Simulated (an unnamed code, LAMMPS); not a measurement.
## Ionic liquid triethylsulfonium TFSI- with water at 300 K (120 atoms): a reference run and its variants

Density of this cell: 1.30 g/cm³. The cell holds 120 atoms: 24 C, 9 S, 51 H, 3 N, 15 O and 18 F. Cell: a = 11.683 Å, b = 11.683 Å, c = 11.683 Å, α = 90.0°, β = 90.0°, γ = 90.0°. 3 triethylsulfonium, 3 TFSI-, 3 H2O placed at random, at 1.3 g/cm³; overlaps pushed apart, then 10 ps at 700 K with MMFF94 bonds, angles, torsions, charges and radii (Halgren, J. Comput. Chem. 17, 490 (1996)) in harmonic and 12-6 forms; SPC/E water (Berendsen, Grigera and Straatsma, J. Phys. Chem. 91, 6269 (1987)); charges of ions scaled by 0.8. Snapshot after 30 ps at 300 K and fixed volume.

Geometry: as built.

Reference run: Kohn-Sham DFT, PBE+D4, PAW (set soft_2), plane waves (unnamed code), cutoff 420 eV, Γ point, fixed occupations.

```
r.m.s. force component                           : 1.007 eV/Å
pressure                                         : 0.9304 GPa
gap (highest filled to lowest empty level) : 3.082 eV
SCF cycles                                       : 11
time                                             : 8.3 s on 8 threads of Intel Xeon Platinum 8559C (Emerald Rapids), shared host
```

Q: Estimate how much each variant changes the results, and its time and memory.
- functional LDA (no dispersion)
- support functions low
- functional RPBE+D4
- dispersion D3(BJ)+ATM
- functional r2SCAN+D4 (500 eV)
- JTH PAW set (1500 eV)

Each row is set against the plane-wave reference (Kohn-Sham DFT, PBE+D4, PAW (set soft_2), plane waves; r.m.s. force component 1.01 eV/Å). Energies are set beside the reference only for runs with its functional, potentials and electron count. Times are for 8 threads of Intel Xeon Platinum 8559C (Emerald Rapids), shared host. The reference's time includes grids, which some other runs skip.

| run | Δ force, r.m.s. (meV/Å) | share of r.m.s. force (%) | Δ energy (meV/atom) | Δ pressure (GPa) | Δ gap (eV) | cycles | time | host memory (GiB) |
| --- | --- | --- | --- | --- | --- | --- | --- | --- |
| reference | - | - | - | - | - | 11 | 8.3 s | 2.0 |
| functional LDA (no dispersion) | 305 | 30.3 | - | -2.46 | -0.0051 | 11 | 7.5 s | 1.9 |
| support functions low | 6.20 | 0.616 | -4.72 | -0.0319 | 2.0e-4 | 15 | 66 s | 3.6 |
| functional RPBE+D4 | 90.9 | 9.03 | - | 0.518 | 0.0156 | 11 | 6.5 s | 2.0 |
| dispersion D3(BJ)+ATM | 3.97 | 0.394 | - | 0.0463 | 0 | 11 | 6.1 s | 2.0 |
| functional r2SCAN+D4 (500 eV) | 247 | 24.5 | - | -2.02 | 0.539 | 11 | 18 s | 4.4 |
| JTH PAW set (1500 eV) | 39.9 | 3.97 | - | -0.0297 | -0.0064 | 13 | 60 s | 15 |

Among the changes of functional, dispersion, potentials or spin set against this reference, functional LDA (no dispersion) moves the forces most, by 305 meV/Å r.m.s. (30 %). The setting support functions low changes forces by 6.2 meV/Å r.m.s. At 120 atoms the run with support functions low takes roughly 7.9 times the time of plane waves (whose run also made extra analyses, so the like-for-like ratio is larger), in 15 SCF cycles against 11. Differences between support functions and plane waves include what basis error the plane-wave run still has. 

[Logs are printed without paths, hosts, clocks, repeated set-up lines and the standing remarks that a program may print on its own settings, such as how far it seeks lower states.]

[Hosts, paths, dates, database ids (printed as entryN), source tags and the programs' standing remarks are cut or masked in the printed files.]

[The MMFF94 radii named for the starting cell were scaled by 0.96; in molecules described by MMFF94, hydrogen bound to N, O or S took a small fixed 12-6 site in their place.]
